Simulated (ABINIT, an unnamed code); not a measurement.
# MgZrF6 (Fm-3m): Bethe-Salpeter spectra with ABINIT, part 3 of 3

Aim: the absorption spectrum of MgZrF6 (Fm-3m) with electron-hole interaction, and what each part of the kernel does.

ABINIT 10.8.3 and the unnamed code; LDA and many-body steps on it, plane waves. Known limits of the many-body steps: not at the basis limit; no spin-orbit coupling; coarse k mesh; bindings not settled in the k mesh.

So far. Step 12 (Empty states on the mesh, 4×4×4 mesh, 52 bands): On this mesh the gap is 6.828 eV.

## 13. Denser, shifted k mesh (4×4×4)

This step: Bethe-Salpeter equation on LDA with a scissors shift, plane waves, norm-conserving pseudopotentials.

File run.abi:

```
acell 3*1.0 Angstrom
rprim 
  0.000000000000 3.988016550000 3.988016550000
  3.988016550000 0.000000000000 3.988016550000
  3.988016550000 3.988016550000 -0.000000000000
ntypat 3
znucl 12 40 9
natom 8
typat 1 2 3 3 3 3 3 3
xred 
  0.500000000000 0.500000000000 0.500000000000
  0.000000000000 0.000000000000 0.000000000000
  0.747623080000 0.252376920000 0.252376920000
  0.252376920000 0.747623080000 0.747623080000
  0.252376920000 0.747623080000 0.252376920000
  0.747623080000 0.252376920000 0.747623080000
  0.252376920000 0.252376920000 0.747623080000
  0.747623080000 0.747623080000 0.252376920000
pp_dirpath "pseudos"
pseudos "Mg.upf, Zr.upf, F.upf"
ecut 38
ngkpt 4 4 4
nshiftk 1
shiftk 0.11 0.21 0.31
kptopt 3
chksymbreak 0
istwfk *1
occopt 1
irdwfk 1
optdriver 99
bs_calctype 1
mbpt_sciss 5.259 eV
bs_loband 20
nband 40
bs_exchange_term 1
bs_coulomb_term 21
bs_coupling 0
bs_algorithm 2
bs_freq_mesh 0 18 0.1 eV
zcut 0.15 eV
ecuteps 3
ecutwfn 19
inclvkb 2
mdf_epsinf 2.05
irdden 1
bs_haydock_niter 300
bs_haydock_tol -0.02 0
indata_prefix "in"
outdata_prefix "out"
tmpdata_prefix "tmp"
```

Run with:

```
$ OMP_NUM_THREADS=1 mpirun -n 4 abinit run.abi > log
```

Numbers of over 12 decimals in the logs are rounded to 6 here.

The log of the run:

```text
.Version 10.8.3 of ABINIT. v10.8.2 released Aug 2026.

 Symmetries : space group Fm -3 m (#225); Bravais cF (face-center cubic)
[... echo of the input left out ...]
== DATASET  1 ==================================================================
-   mpi_nproc: 4, omp_nthreads: 1 (-1 if OMP is not activated)

--- !DatasetInfo
iteration_state: {dtset: 1, }
dimensions: {natom: 8, nkpt: 64, mband: 40, nsppol: 1, nspinor: 1, nspden: 1, mpw: 3417, }
cutoff_energies: {ecut:  19.0, pawecutdg:  -1.0, }
[...]
0.1000   1.6777   0.0003   1.4326   0.0001   1.4925   0.0001
   0.2000   1.6780   0.0005   1.4327   0.0001   1.4926   0.0002
[...]
0.8000   1.6831   0.0021   1.4339   0.0005   1.4945   0.0007
   0.9000   1.6845   0.0023   1.4342   0.0006   1.4950   0.0008

== END DATASET(S) ==============================================================
================================================================================

 -outvars: echo values of variables after computation  --------
           etotal      0.0000000000E+00
            nband          40
             nkpt          64
          spgroup         225
 [... the other variables as echoed above ...]

 Calculation completed.
```

This step gave:

```
direct gap of the transition levels : 12.09 eV
transitions in the window           : 6656
Coulomb term of one mesh cell       : 0.9902 eV
```

The ε₂ has structure finer than the step of the table below, so its rows give means over 0.5 eV, whole bins alone (the curve runs from 0 to 18 eV). Peaks (eV: height): BSE 10.80: 3.16, 11.90: 3.46, 13.70: 3.21; no electron-hole interaction 12.70: 3.72, 17.20: 2.12; Kohn-Sham, no shift 7.50: 3.80, 11.90: 2.12.

Mean over the three Cartesian directions of q; broadening 0.15 eV; transition window only. Limits: finite bands, cutoff and mesh; no spin-orbit coupling; exciton not shown settled in the k mesh. Table of ε₂ by photon energy; means over each step:

| photon energy (eV) | BSE | no electron-hole interaction | Kohn-Sham, no shift |
| --- | --- | --- | --- |
| 0.5 | 4.8e-4 | 3.0e-4 | 0.00128 |
| 1.0 | 9.0e-4 | 6.2e-4 | 0.00262 |
| 1.5 | 0.00140 | 9.3e-4 | 0.00408 |
| 2.0 | 0.00195 | 0.00127 | 0.00571 |
| 2.5 | 0.00252 | 0.00164 | 0.00765 |
| 3.0 | 0.00314 | 0.00202 | 0.0101 |
| 3.5 | 0.00386 | 0.00243 | 0.0132 |
| 4.0 | 0.00466 | 0.0029 | 0.0174 |
| 4.5 | 0.00561 | 0.00342 | 0.0236 |
| 5.0 | 0.00677 | 0.00403 | 0.0332 |
| 5.5 | 0.00818 | 0.00472 | 0.0499 |
| 6.0 | 0.00996 | 0.00553 | 0.0849 |
| 6.5 | 0.0123 | 0.00651 | 0.191 |
| 7.0 | 0.0154 | 0.00771 | 0.889 |
| 7.5 | 0.0199 | 0.00919 | 3.23 |
| 8.0 | 0.0266 | 0.0111 | 2.21 |
| 8.5 | 0.0379 | 0.0136 | 1.07 |
| 9.0 | 0.0602 | 0.0170 | 0.728 |
| 9.5 | 0.122 | 0.0218 | 0.688 |
| 10.0 | 0.556 | 0.0292 | 1.03 |
| 10.5 | 1.64 | 0.0414 | 1.04 |
| 11.0 | 1.68 | 0.0645 | 1.35 |
| 11.5 | 1.14 | 0.120 | 1.96 |
| 12.0 | 2.11 | 0.369 | 2.05 |
| 12.5 | 0.700 | 2.07 | 1.50 |
| 13.0 | 0.857 | 3.10 | 0.764 |
| 13.5 | 2.31 | 1.53 | 0.506 |
| 14.0 | 1.83 | 0.848 | 0.254 |
| 14.5 | 1.12 | 0.633 | 0.115 |
| 15.0 | 1.01 | 0.882 | 0.0747 |
| 15.5 | 0.999 | 1.04 | 0.0477 |
| 16.0 | 0.967 | 1.13 | 0.0235 |
| 16.5 | 0.857 | 1.66 | 0.0170 |
| 17.0 | 0.663 | 2.08 | 0.0131 |
| 17.5 | 0.522 | 1.85 | 0.0107 |

## 14. The runs together

| run | mesh | transitions | broadening (eV) | direct gap (eV) | lowest state (eV) | binding (eV) | mesh cell's term (eV) | tallest peak (eV) | height |
| --- | --- | --- | --- | --- | --- | --- | --- | --- | --- |
| excitons | 2×2×2 | 1008 | 0.15 | 12.083 | 8.880 | 3.203 | 2.049 | 13.30 | 3.43 |
| triplet (no exchange term) | 2×2×2 | 680 | 0.15 | 12.083 | 8.733 | 3.350 | 2.049 | - | - |
| beyond Tamm-Dancoff | 2×2×2 | 680 | 0.15 | 12.083 | 8.880 | 3.203 | 2.049 | 10.70 | 3.00 |
| model screening | 2×2×2 | 1008 | 0.15 | 12.083 | - | - | 1.980 | 13.50 | 3.06 |
| denser, shifted k mesh (4×4×4) | 4×4×4 | 6656 | 0.15 | 12.087 | - | - | 0.990 | 11.90 | 3.46 |
| denser, shifted k mesh (4×4×4) | 4×4×4 | 6656 | 0.15 | 12.087 | - | - | 0.990 | 11.90 | 3.46 |

## 15. Summary of results

```json
{
  "excitons": "lowest state 8.880 eV (not settled in the k mesh)",
  "triplet (no exchange term)": "lowest state 8.733 eV (not settled in the k mesh)",
  "beyond Tamm-Dancoff": "lowest state 8.880 eV (not settled in the k mesh)",
  "model screening": "tallest peak 13.5 eV",
  "denser, shifted k mesh (4×4×4)": "tallest peak 11.9 eV"
}
```

On the 2×2×2 mesh the lowest exciton lies at 8.880 eV, 3.203 eV below the direct gap; one cell of the mesh carries a screened Coulomb term of 2.05 eV, so this binding is not shown settled. That state is dark or weak; the first strong one lies at 9.089 eV. Bindings below are those of the lowest state. Triplet (no exchange term), against «excitons (2×2×2)»: the lowest state moves by −0.147 eV (keys changed: bs_loband, nband, bs_exchange_term and bs_freq_mesh). Triplets are dark. Beyond Tamm-Dancoff, against «excitons (2×2×2)»: the lowest state stays within 0.01 eV (keys changed: bs_loband, nband, bs_coupling and bs_freq_mesh). Model screening, against «excitons (2×2×2)»: the tallest peak goes from 13.30 eV to 13.50 eV (keys changed: bs_coulomb_term, bs_algorithm, irdscr, mdf_epsinf, irdden, bs_haydock_niter and bs_haydock_tol). Denser, shifted k mesh (4×4×4), against «model screening (2×2×2)»: the tallest peak goes from 13.50 eV to 11.90 eV (keys changed: ngkpt, shiftk, kptopt, bs_loband, nband, ecuteps and the band window). Denser, shifted k mesh (4×4×4), against «denser, shifted k mesh (4×4×4)»: the tallest peak stays. For «beyond Tamm-Dancoff» the program prints the energy to 0.01 eV alone, so further digits and smaller shifts mean nothing. Lines within a few meV of each other can be one level split by numerical noise, or distinct levels. Screening is static and electronic alone, and only transitions inside the band window count. The 2×2×2 mesh is coarse for this cell, which bears on the long-range parts of exchange and screening. The many-body steps are scalar-relativistic: spin-orbit coupling is not in them.

[Paths, hosts, dates, memory and timing lines, banners, echoed tables and standing remarks are left out of the program output.]

[Logs are printed without paths, hosts, clocks, repeated set-up lines and the standing remarks that a program may print on its own settings, such as how far it seeks lower states.]

[Runs of the session that timed out or met a known fault of the program may be left out.]

[Hosts, paths, dates, database ids (printed as entryN), source tags and the programs' standing remarks are cut or masked in the printed files.]

[G0W0 gaps are taken among the corrected bands and points alone; a level outside them can change the order at an edge.]

[Where the unnamed code stands beside ABINIT at settings called matched, ABINIT's density can come from a denser mesh and the files from another edition; pairs whose starting gaps differed by over 0.03 eV were left out, so agreement reads better than it is.]
